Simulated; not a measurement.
**Charge state 0 of In_Si in SiC (P6_3mc)**

How does the lattice of SiC (P6_3mc) respond to In_Si at charge 0, and which states lie at the filling edge? The model is a cell of 108 host atoms with 1 Si taken out and 1 In put in.

Calculated with an electronic-structure code; plane-wave PAW DFT, r2SCAN; relaxation and single points of a defect supercell.

### Step 1. The starting structure

The cell holds 108 atoms: 53 Si, 54 C and 1 In. Cell: a = 9.236 Å, b = 9.236 Å, c = 15.108 Å, α = 90.0°, β = 90.0°, γ = 120.0°. It derives from SiC (space group P6_3mc). Nearest the centre at fractional (0.667, 0.667, 0.500): In101 at 0.00 Å, C71 at 1.89 Å, C107 at 1.89 Å, C59 at 1.89 Å, C104 at 1.89 Å, Si77 at 3.08 Å, Si53 at 3.08 Å, Si5 at 3.08 Å.

The host's dielectric constants go in as inputs: (7.09, 7.09, 7.35) for the electrons alone, (10.43, 10.43, 10.95) with the ions, computed on the host (DFPT, PBEsol, on the r2SCAN cell), and a cell off the functional's own equilibrium shifts the ionic part.

The cell's shortest repeat is 9.2 Å.

Spin is on, and the cell's moment is fixed at 1 μB.

### Step 2. Geometry, r2SCAN

Random displacements of about 0.05 Å break the site symmetry at the start, so that the relaxation can reach a distorted minimum if there is one. Forces are taken at one point at (¼, ¼, ¼). The electron count is odd, so at least one spin is unpaired; this run locks the moment at 1 μB.

Input file q0_M1.relax/input.yaml:

```yaml
crystal:
  lattice:
    - [3.07866498, 0.0, 0.0]
    - [-1.53933249, 2.66620208, 0.0]
    - [0.0, 0.0, 15.1078644]
  atoms:
    - { symbol: Si, position: [0.33333333, 0.66666667, 0.8329854] }
    - { symbol: Si, position: [0.66666667, 0.33333333, 0.3329854] }
    - { symbol: Si, position: [0.66666667, 0.33333333, 0.66650102] }
    - { symbol: Si, position: [0.33333333, 0.66666667, 0.16650102] }
    - { symbol: Si, position: [0.0, 0.0, 0.49972248] }
    - { symbol: Si, position: [0.0, 0.0, 0.99972248] }
    - { symbol: C, position: [0.0, 0.0, 0.87436694] }
    - { symbol: C, position: [0.0, 0.0, 0.37436694] }
    - { symbol: C, position: [0.33333333, 0.66666667, 0.70799668] }
    - { symbol: C, position: [0.66666667, 0.33333333, 0.20799668] }
    - { symbol: C, position: [0.66666667, 0.33333333, 0.54152848] }
    - { symbol: C, position: [0.33333333, 0.66666667, 0.04152848] }
  supercell: [3, 3, 1]
  defects: [{ substitution: { at: 100, symbol: In } }]
basis:
  ecutwfc: 500
  xc_grid: 2
hamiltonian:
  xc: r2scan
  pseudopotentials: { kind: paw, paw: { folder: soft_1 } }
kpoints:
  mp_grid: { grid: [1, 1, 1], shift: [0.25, 0.25, 0.25] }
magnetization:
  spin_polarized: true
  initial_magnetization: 1
  spin_locking: { lock_magnetization: hard }
scf:
  occupations: { method: fixed }
  max_iter: 100
output:
  forces: true
  charged_corrections:
    epsilon: [7.09, 7.09, 7.35]
    static_epsilon: [10.43, 10.43, 10.95]
relax:
  f_tol: 0.02
  max_steps: 80
  random_displacement: { amplitude: 0.05, seed: 402 }
checkpoint:
  write: "../q0_M1.relax.run"
  compress: false
  write_wavefunctions: true
  write_every: 100000
```

Run with:

```console
$ dft run input.yaml --threads 4 --pin off --max-ram 15073MiB --backend cpu --events-out ev --progress --plain --runs-dir out
```

Numbers of over 12 decimals in the logs are rounded to 6 here.

Output:

```text
[... repeated set-up lines and file paths are left out, and long positions are rounded to six places ...]
Warning: This run holds its total moment fixed (magnetization.spin_locking.lock_magnetization: hard) and mixes its density by anderson or broyden (scf.mixing.algorithm, typed or taken by auto). [...]
Engine: dft, aarch64-unknown-linux-gnu
Pseudopotentials: kind: paw
Pseudopotential: Si, paw, valence charge 4, recommended cutoff 500 eV (meta_gga), soft_1/Si.paw
Pseudopotential: C, paw, valence charge 4, recommended cutoff 500 eV (meta_gga), soft_1/C.paw
Pseudopotential: In, paw, valence charge 13, recommended cutoff 500 eV (meta_gga), soft_1/In.paw
Functional definition: r2SCAN
  parameter k0 = 0.174
  parameter k1 = 0.065
  parameter a1 = 4.9479
  exchange = r2scan_x(k0 = k0, k1 = k1, a1 = a1)
  correlation = r2scan_c
Crystal: 108 atoms, lattice volume = 1116.095 Å³
Basis set: ecut = 500 eV, 28399 PW (Γ), exchange–correlation on 144×144×240 points (8 copies of the dense FFT grid, shifted against one another)
Bands: 329, of which v1, the nominal top of the filled ones, is band 221 counted from 1 (220 counted from 0)
Symmetry: 1 space group operations
k-points: 1
Non-local potential: Si, projectors of the file, l = 0: 2, l = 1: 2, l = 2: 1
Non-local potential: C, projectors of the file, l = 0: 2, l = 1: 2, l = 2: 1
Non-local potential: In, projectors of the file, l = 0: 2, l = 1: 2, l = 2: 2, l = 3: 1
PAW form: soft (Blöchl's): semilocal exchange-correlation on the pseudo side does not see the compensation charge
PAW frozen core: Si, regenerated for the run's functional (the file was generated under x = pbe(κ = 0.804, μ = 0.219515), c = pbe(β = 0.066725))
PAW frozen core: C, regenerated for the run's functional (the file was generated under x = pbe(κ = 0.804, μ = 0.219515), c = pbe(β = 0.066725))
PAW frozen core: In, regenerated for the run's functional (the file was generated under x = pbe(κ = 0.804, μ = 0.219515), c = pbe(β = 0.066725))
PAW one-centre angular grid: Si, 302 points (default); XC on 160 Gauss nodes
PAW one-centre angular grid: C, 302 points (default); XC on 219 of its mesh's 2255 points in the sphere
PAW one-centre angular grid: In, 590 points (default); XC on 160 Gauss nodes
Initial density: superposition of atomic densities (chi_scale 0.1, normalization cell, long waves kept (reshape's long-wave potential 0.35 eV rms))
Starting moments: Σ|m| = 1 μB on 108 of 108 sites
Initial wavefunctions: pseudopotential atomic-orbital guess
Functional: x = r2scan, c = r2scan; τ floored in thin density (d = 2e-4 eV/Å³)
SCF iter   1: F=—  HF=-53172.591284 eV  |F-HF|=—  |Δ(HF+E_count)|=         —  Δρ=7.25e-2 (↑7.25e-2 ↓7.18e-2)  dr2=2.95e2  dr2_τ=7.56e0  dr2_m=1.58e-2  M=1.000 μB ∫|m|=1.005 μB  β_m=1.20  ethr=3.10e-3  ⟨swp⟩=5.0  Hψ=2246  notcnv=0  defer=212
preconditioner: auto → Resta (q_TF=auto, 2.337 Å⁻¹)  ε∞=3.8  [insulator: Δε(μ)=0.131 eV  Ē_g=13.918 eV  n_scr=244 (ndim 8)  ℏωp=23.3 eV  f_vac=0.000  ε∞_Penn≈3.8]
spin=Collinear: Resta preconditioning applied to the charge; magnetization (m = ρ↑ − ρ↓) channel mixes plain (no charge-response kernel on spin).
SCF iter   2: F=—  HF=-53114.620821 eV  |F-HF|=—  |Δ(HF+E_count)|=    5.80e1  Δρ=4.20e-2 (↑4.20e-2 ↓4.18e-2)  dr2=9.56e1  dr2_τ=3.96e-1  dr2_m=9.27e-3  M=1.000 μB ∫|m|=1.183 μB  β_m=1.20  ethr=3.10e-3  ⟨swp⟩=3.0  Hψ=1129  notcnv=0  defer=212  κ⁻¹=1.0e0(r=1)
SCF iter   3: F=—  HF=-53096.976480 eV  |F-HF|=—  |Δ(HF+E_count)|=    1.76e1  Δρ=1.64e-2 (↑1.58e-2 ↓1.64e-2)  dr2=8.57e0  dr2_τ=3.93e-2  dr2_m=3.36e-2  M=1.000 μB ∫|m|=1.202 μB  β_m=1.20  ethr=3.10e-3  ⟨swp⟩=3.5  Hψ=916  notcnv=0  defer=212  κ⁻¹=6.2e-2(r=2)
SCF iter   4: F=—  HF=-53097.633753 eV  |F-HF|=—  |Δ(HF+E_count)|=   6.57e-1  Δρ=1.08e-2 (↑1.08e-2 ↓1.08e-2)  dr2=3.14e0  dr2_τ=1.62e-2  dr2_m=1.40e-3  M=1.000 μB ∫|m|=1.137 μB  β_m=1.20  ethr=1.94e-3  ⟨swp⟩=3.0  Hψ=1010  notcnv=0  defer=212  κ⁻¹=6.5e-3(r=3)
SCF iter   5: F=—  HF=-53098.145538 eV  |F-HF|=—  |Δ(HF+E_count)|=   5.12e-1  Δρ=4.46e-3 (↑3.17e-3 ↓4.46e-3)  dr2=9.51e-1  dr2_τ=4.43e-3  dr2_m=2.35e-2  M=1.000 μB ∫|m|=1.241 μB  β_m=1.20  ethr=7.12e-4  ⟨swp⟩=4.0  Hψ=844  notcnv=0  defer=213  κ⁻¹=4.5e-4(r=4)
SCF iter   6: F=—  HF=-53098.124434 eV  |F-HF|=—  |Δ(HF+E_count)|=   2.11e-2  Δρ=3.24e-3 (↑2.97e-3 ↓3.24e-3)  dr2=3.80e-1  dr2_τ=1.68e-3  dr2_m=2.18e-3  M=1.000 μB ∫|m|=1.165 μB  β_m=1.20  ethr=2.16e-4  ⟨swp⟩=2.0  Hψ=680  notcnv=0  defer=213  κ⁻¹=4.4e-4(r=5)
SCF iter   7: F=—  HF=-53098.157970 eV  |F-HF|=—  |Δ(HF+E_count)|=   3.35e-2  Δρ=1.14e-3 (↑7.30e-4 ↓1.14e-3)  dr2=3.38e-2  dr2_τ=5.72e-4  dr2_m=4.09e-3  M=1.000 μB ∫|m|=1.186 μB  β_m=1.20  ethr=8.63e-5  ⟨swp⟩=3.5  Hψ=895  notcnv=0  defer=213  κ⁻¹=8.5e-5(r=6)
SCF iter   8: F=—  HF=-53098.163230 eV  |F-HF|=—  |Δ(HF+E_count)|=   5.26e-3  Δρ=8.97e-4 (↑5.40e-4 ↓8.97e-4)  dr2=2.60e-2  dr2_τ=2.25e-4  dr2_m=1.67e-3  M=1.000 μB ∫|m|=1.173 μB  β_m=1.20  ethr=7.67e-6  ⟨swp⟩=2.5  Hψ=836  notcnv=0  defer=213  κ⁻¹=1.3e-5(r=7)
SCF iter   9: F=—  HF=-53098.164285 eV  |F-HF|=—  |Δ(HF+E_count)|=   1.05e-3  Δρ=3.11e-4 (↑3.05e-4 ↓3.11e-4)  dr2=2.23e-3  dr2_τ=2.43e-5  dr2_m=6.29e-5  M=1.000 μB ∫|m|=1.159 μB  β_m=1.20  ethr=5.89e-6  ⟨swp⟩=3.0  Hψ=897  notcnv=0  defer=213  κ⁻¹=3.9e-6(r=8)
SCF iter  10: F=—  HF=-53098.164442 eV  |F-HF|=—  |Δ(HF+E_count)|=   1.57e-4  Δρ=2.29e-4 (↑1.91e-4 ↓2.29e-4)  dr2=1.32e-3  dr2_τ=1.04e-5  dr2_m=5.79e-5  M=1.000 μB ∫|m|=1.160 μB  β_m=1.20  ethr=5.06e-7  ⟨swp⟩=2.0  Hψ=670  notcnv=0  defer=213  κ⁻¹=4.2e-6(r=8)
SCF iter  11: F=—  HF=-53098.164810 eV  |F-HF|=—  |Δ(HF+E_count)|=   3.67e-4  Δρ=6.52e-5 (↑6.52e-5 ↓6.47e-5)  dr2=1.18e-4  dr2_τ=1.36e-6  dr2_m=7.01e-6  M=1.000 μB ∫|m|=1.162 μB  β_m=1.20  ethr=2.99e-7  ⟨swp⟩=2.0  Hψ=885  notcnv=0  defer=213  κ⁻¹=1.9e-5(r=8)
SCF iter  12: F=—  HF=-53098.164871 eV  |F-HF|=—  |Δ(HF+E_count)|=   6.20e-5  Δρ=2.37e-5 (↑2.06e-5 ↓2.37e-5)  dr2=1.76e-5  dr2_τ=1.82e-7  dr2_m=1.15e-6  M=1.000 μB ∫|m|=1.162 μB  β_m=1.20  ethr=2.68e-8  ⟨swp⟩=2.0  Hψ=893  notcnv=0  defer=213  κ⁻¹=7.3e-6(r=8)
SCF iter  13: F=—  HF=-53098.164874 eV  |F-HF|=—  |Δ(HF+E_count)|=   2.11e-6  Δρ=1.25e-5 (↑1.13e-5 ↓1.25e-5)  dr2=5.09e-6  dr2_τ=2.79e-8  dr2_m=5.65e-8  M=1.000 μB ∫|m|=1.162 μB  β_m=1.20  ethr=2.27e-9  ⟨swp⟩=4.0  Hψ=1775  notcnv=0  κ⁻¹=3.5e-6(r=8)
SCF iter  14: F=-53098.164872 eV  HF=-53098.164873 eV  |F-HF|=1.58e-7  |Δ(HF+E_count)|=   9.96e-7  Δρ=5.90e-6 (↑5.90e-6 ↓5.72e-6)  dr2=9.52e-7  dr2_τ=7.98e-9  dr2_m=2.87e-8  M=1.000 μB ∫|m|=1.162 μB  ethr=1.15e-9  ⟨swp⟩=3.5  Hψ=1540  notcnv=0
SCF 1 converged in 14 iterations: F = -53098.164872 eV  dr2 = 9.52e-7
[...]
SCF iter   1: F=—  HF=-53104.343253 eV  |F-HF|=—  |Δ(HF+E_count)|=         —  Δρ=1.14e-4 (↑1.00e-4 ↓1.14e-4)  dr2=5.59e-4  dr2_τ=1.11e-4  dr2_m=1.19e-5  M=1.000 μB ∫|m|=1.154 μB  β_m=1.20  ethr=1.92e-6  ⟨swp⟩=5.0  Hψ=1242  notcnv=0  defer=213
SCF iter   2: F=—  HF=-53104.343337 eV  |F-HF|=—  |Δ(HF+E_count)|=   8.39e-5  Δρ=7.36e-5 (↑7.19e-5 ↓7.36e-5)  dr2=2.62e-4  dr2_τ=3.37e-7  dr2_m=6.06e-7  M=1.000 μB ∫|m|=1.154 μB  β_m=1.20  ethr=1.27e-7  ⟨swp⟩=2.0  Hψ=1101  notcnv=0  defer=213  κ⁻¹=1.0e0(r=1)
SCF iter   3: F=—  HF=-53104.343270 eV  |F-HF|=—  |Δ(HF+E_count)|=   6.73e-5  Δρ=3.47e-5 (↑3.47e-5 ↓3.40e-5)  dr2=5.09e-5  dr2_τ=2.01e-7  dr2_m=2.00e-7  M=1.000 μB ∫|m|=1.154 μB  β_m=1.20  ethr=5.94e-8  ⟨swp⟩=2.0  Hψ=877  notcnv=0  defer=212  κ⁻¹=2.5e-1(r=2)
SCF iter   4: F=—  HF=-53104.342834 eV  |F-HF|=—  |Δ(HF+E_count)|=   4.36e-4  Δρ=1.70e-5 (↑1.59e-5 ↓1.70e-5)  dr2=1.27e-5  dr2_τ=3.35e-8  dr2_m=7.95e-8  M=1.000 μB ∫|m|=1.154 μB  β_m=1.20  ethr=1.15e-8  ⟨swp⟩=2.0  Hψ=877  notcnv=0  defer=207  κ⁻¹=1.1e-2(r=3)
SCF iter   5: F=—  HF=-53104.342833 eV  |F-HF|=—  |Δ(HF+E_count)|=   8.07e-7  Δρ=6.50e-6 (↑5.96e-6 ↓6.50e-6)  dr2=1.01e-6  dr2_τ=1.38e-8  dr2_m=7.79e-8  M=1.000 μB ∫|m|=1.154 μB  β_m=1.20  ethr=2.88e-9  ⟨swp⟩=2.0  Hψ=884  notcnv=0  defer=207  κ⁻¹=2.3e-3(r=4)
SCF iter   6: F=—  HF=-53104.342834 eV  |F-HF|=—  |Δ(HF+E_count)|=   4.73e-7  Δρ=3.99e-6 (↑3.45e-6 ↓3.99e-6)  dr2=4.43e-7  dr2_τ=2.70e-9  dr2_m=1.04e-8  M=1.000 μB ∫|m|=1.154 μB  β_m=1.20  ethr=2.30e-10  ⟨swp⟩=2.0  Hψ=890  notcnv=0  defer=207  κ⁻¹=5.0e-4(r=5)
SCF iter   7: F=—  HF=-53104.342834 eV  |F-HF|=—  |Δ(HF+E_count)|=   8.45e-8  Δρ=1.93e-6 (↑1.93e-6 ↓1.77e-6)  dr2=9.19e-8  dr2_τ=7.20e-10  dr2_m=2.64e-9  M=1.000 μB ∫|m|=1.154 μB  β_m=1.20  ethr=2.27e-11  ⟨swp⟩=2.5  Hψ=1956  notcnv=0  κ⁻¹=2.2e-4(r=6)
SCF iter   8: F=—  HF=-53104.342834 eV  |F-HF|=—  |Δ(HF+E_count)|=   3.62e-8  Δρ=7.97e-7 (↑6.77e-7 ↓7.97e-7)  dr2=1.79e-8  dr2_τ=1.66e-10  dr2_m=7.01e-10  M=1.000 μB ∫|m|=1.154 μB  β_m=1.20  ethr=2.08e-11  ⟨swp⟩=3.0  Hψ=1532  notcnv=0  κ⁻¹=3.3e-5(r=7)
SCF iter   9: F=-53104.342834 eV  HF=-53104.342834 eV  |F-HF|=7.35e-10  |Δ(HF+E_count)|=   6.18e-9  Δρ=3.03e-7 (↑3.03e-7 ↓3.02e-7)  dr2=3.78e-9  dr2_τ=1.74e-11  dr2_m=3.58e-11  M=1.000 μB ∫|m|=1.154 μB  ethr=4.07e-12  ⟨swp⟩=3.0  Hψ=1396  notcnv=0
SCF 6 converged in 9 iterations: F = -53104.342834 eV  dr2 = 3.78e-9
relax step   6: F+E_penalty+E_count = -53104.34283381 eV  Δ(F+E_penalty+E_count) = -4.482e-4 eV  max|allowed force component| = 8.365e-3 eV/Å  Δτ_max = 0.0042 Å  (9 SCF iters, accepted)
NSCF: frozen V_eff on 1 k-points
the band table was solved once a step of the walk had ended and its energy, with any forces and stress, was formed, with the checks that follow a solve (3446 applications of the Hamiltonian). They found nothing against the state; [...]
iter 1 solved again at ethr=1.00e-12 eV; its pass at ethr=3.10e-3 eV (dr2=3.78e-9 eV) is discarded
SCF iter   1: F=—  HF=-53104.342834 eV  |F-HF|=—  |Δ(HF+E_count)|=         —  Δρ=3.03e-7 (↑3.03e-7 ↓3.02e-7)  dr2=3.78e-9  dr2_τ=1.74e-11  dr2_m=3.53e-11  M=1.000 μB ∫|m|=1.154 μB  β_m=1.20  ethr=1.00e-12  ⟨swp⟩=2.0  Hψ=2226  notcnv=0
SCF iter   2: F=-53104.342834 eV  HF=-53104.342834 eV  |F-HF|=6.91e-10  |Δ(HF+E_count)|=  7.93e-10  Δρ=2.24e-7 (↑2.22e-7 ↓2.24e-7)  dr2=1.90e-9  dr2_τ=8.65e-12  dr2_m=1.28e-12  M=1.000 μB ∫|m|=1.154 μB  ethr=1.00e-12  ⟨swp⟩=2.0  Hψ=1087  notcnv=0
SCF 7 converged in 2 iterations: F = -53104.342834 eV  dr2 = 1.90e-9
NSCF: frozen V_eff on 1 k-points
the band table was solved once a step of the walk had ended and its energy, with any forces and stress, was formed, with the checks that follow a solve (2126 applications of the Hamiltonian). They found nothing against the state; [...]
SCF converged after 2 iterations
Stability not checked: this state was not tested for a lower state beside it, because the mixer in use, unlike msr1, does not test its closes by its own steps (another_mixer; see scf.mixing.algorithm and scf.lower_state_search)
Magnetization: 1.0000 μB (221.0000 up, 220.0000 down)
Absolute magnetization: 1.1593 μB (∫|ρ↑−ρ↓|, with the PAW one-centre terms)
Spin contamination: 0.0045 ħ² per cell (⟨S²⟩ above its minimum at these occupations)
Per-site moments (μB) at R_I (Å): [(-3.950951635821037e-5, 0.776189), (-9.154921636162512e-5, 0.776747), (-0.000269522, 0.777418), [... 105 left out ...]
Free energy (F): -53104.342834 eV
Harris-Foulkes:  -53104.342834 eV  (|F-HF|=6.91e-10)
Internal energy: -53104.342834 eV  (E = F + TS)
E sigma→0 (E₀):  -53104.342834 eV
Fermi energy:    9.398955 (↑ 9.369818, ↓ 9.398955) eV
--- Per-component energies (eV) ---
  E_band       = 1377.922571
  E_kinetic    = 7402.638412
  E_local      = -6476.483892  (includes V_loc(G=0)·N_el)
  E_nonlocal   = 2690.293606
  E_hartree    = 2333.471023
  E_xc         = -5561.877689
  E_vxc        = -6412.471868  (∫ρ·V_xc dr)
  E_paw        = -37193.929680  (= ΣΔE_a)
  E_vpaw       = -793.548089  (= ΣTr[D̂ρ^β])
  E_aug_tail   = 0.000719  (compensation charges beyond the density's cutoff)
  E_vtau       = 300.551724  (kinetic-family band-sum trace: ∫τ·v_τ [+ j·A + Jᵃ·Aᵃ] dr)
  E_ewald      = -16294.032138
  E_core_change = -4.423194  (= ΣΔE_core)
  E_smearing   = -0.000000  (= −TS)
  E_closure    = 0.000000  (closes the sum)
  Σ components = -53104.342834   (vs F -53104.342834, Δ=0.00e0)
--- Forces (eV/Å), atoms counted from 1 ---
  atom   1  Si    -0.00056160    -0.00041466     0.00080539
  atom   2  Si    -0.00114992     0.00125115    -0.00054395
  [... 2 atoms left out ...]
  atom   5  Si     0.00448064     0.00097269     0.00104776
  [... 47 atoms left out ...]
  atom  53  Si     0.00220570    -0.00438742     0.00202695
  [... 5 atoms left out ...]
  atom  59  C      0.00451911     0.00328621     0.00098990
  [... 5 atoms left out ...]
  atom  65  Si     0.00076407    -0.00250757    -0.00139617
  [... 5 atoms left out ...]
  atom  71  C     -0.00052504     0.00195910     0.00100422
  [... 5 atoms left out ...]
  atom  77  Si     0.00650887    -0.00115576    -0.00454283
  [... 11 atoms left out ...]
  atom  89  Si     0.00026554     0.00069336    -0.00018352
  [... 11 atoms left out ...]
  atom 101  In    -0.00835523    -0.00119731     0.00007035
  [... 2 atoms left out ...]
  atom 104  C      0.00015827     0.00085797     0.00071909
  [... 2 atoms left out ...]
  atom 107  C     -0.00121265    -0.00688487    -0.00020127
  [... 1 atom left out ...]
  max |Σ_I F_I| component: 5.32e-2 eV/Å
--- Band table (eV) ---
  k-point 0 ↑: bands = ["-6.3328", "-6.0608", "-5.8826", "-5.8123", [... 321 left out ...] "18.2572", "18.2937", "18.3278", "18.3456"]
  k-point 0 ↓: bands = ["-6.3185", "-6.0430", "-5.8609", "-5.8013", [... 321 left out ...] "18.2681", "18.3005", "18.3376", "18.3576"]
--- Relaxed structure (6 steps of the walk, 6 accepted, 0 SCFs on fresh bases) ---
  F+E_penalty+E_count = -53104.34283381 eV   max|allowed force component| = 8.365e-3 eV/Å
  atoms:
    - { symbol: Si, position: [0.111731, 0.221885, 0.832910] }
    - { symbol: Si, position: [0.221836, 0.111975, 0.332520] }
    [... 2 atoms left out ...]
    - { symbol: Si, position: [0.003456, 0.002346, 0.499943] }
    [... 47 atoms left out ...]
    - { symbol: Si, position: [0.331505, 0.330321, 0.499974] }
    [... 5 atoms left out ...]
    - { symbol: C, position: [0.540887, 0.419171, 0.547357] }
    [... 5 atoms left out ...]
    - { symbol: Si, position: [0.329536, 0.666093, 0.498878] }
    [... 5 atoms left out ...]
    - { symbol: C, position: [0.540438, 0.793285, 0.547755] }
    [... 5 atoms left out ...]
    - { symbol: Si, position: [0.667447, 0.004166, 0.498934] }
    [... 11 atoms left out ...]
    - { symbol: Si, position: [0.665189, 0.331928, 0.499735] }
    [... 11 atoms left out ...]
    - { symbol: In, position: [0.668023, 0.665842, 0.498180] }
    [... 2 atoms left out ...]
    - { symbol: C, position: [0.665486, 0.668368, 0.359112] }
    [... 2 atoms left out ...]
    - { symbol: C, position: [0.914909, 0.793042, 0.547423] }
    [... 1 atom left out ...]
```

Elapsed: 9 min, on 4 threads of Arm Neoverse V1, shared host; peak memory 5.4 GiB.

Step by step:

```csv
step,energy less that of the first step (eV),largest force component (eV/Å)
1,0.0000,7.1533
2,-5.1004,1.5988
3,-5.9462,1.7843
4,-6.1487,0.5134
5,-6.1775,0.0557
6,-6.1780,0.0084
```

The atoms that moved most (Å, from the sites as typed, ahead of the random displacement, the mean shift of all atoms taken out):

```csv
atom,dx,dy,dz,length
C71,-0.210,0.122,0.095,0.261
C104,-0.018,0.011,-0.229,0.230
C107,0.171,0.120,0.090,0.227
C59,-0.018,-0.205,0.089,0.224
Si62,-0.017,0.011,-0.056,0.059
Si50,-0.014,-0.003,-0.051,0.053
Si98,-0.004,0.014,-0.051,0.053
C33,0.023,0.006,0.043,0.049
```

The largest force component ends at 0.0084 eV/Å, within the tolerance of 0.02 eV/Å. The energy fell by 6.18 eV, counted from the randomly displaced start.

Neighbours of In101 at the end:

```csv
atom,distance (Å)
C104,2.101
C59,2.109
C107,2.111
C71,2.173
Si29,3.071
Si89,3.071
Si98,3.103
Si5,3.103
Si50,3.103
Si53,3.104
Si65,3.127
Si77,3.127
Si62,3.134
Si99,3.141
Si51,3.142
Si63,3.159
```

(Part 1 of 2 ends here.)

[Logs are printed without paths, hosts, clocks, repeated set-up lines and the standing remarks that a program may print on its own settings, such as how far it seeks lower states.]

[Hosts, paths, dates, database ids (printed as entryN), source tags and the programs' standing remarks are cut or masked in the printed files.]

[A defect's name tells the site on which it was built; relaxed atoms can leave that site.]

[For some hosts the program warned that the k-mesh of the response run may be too coarse for force constants and the static dielectric constant; such warnings are not shown here.]
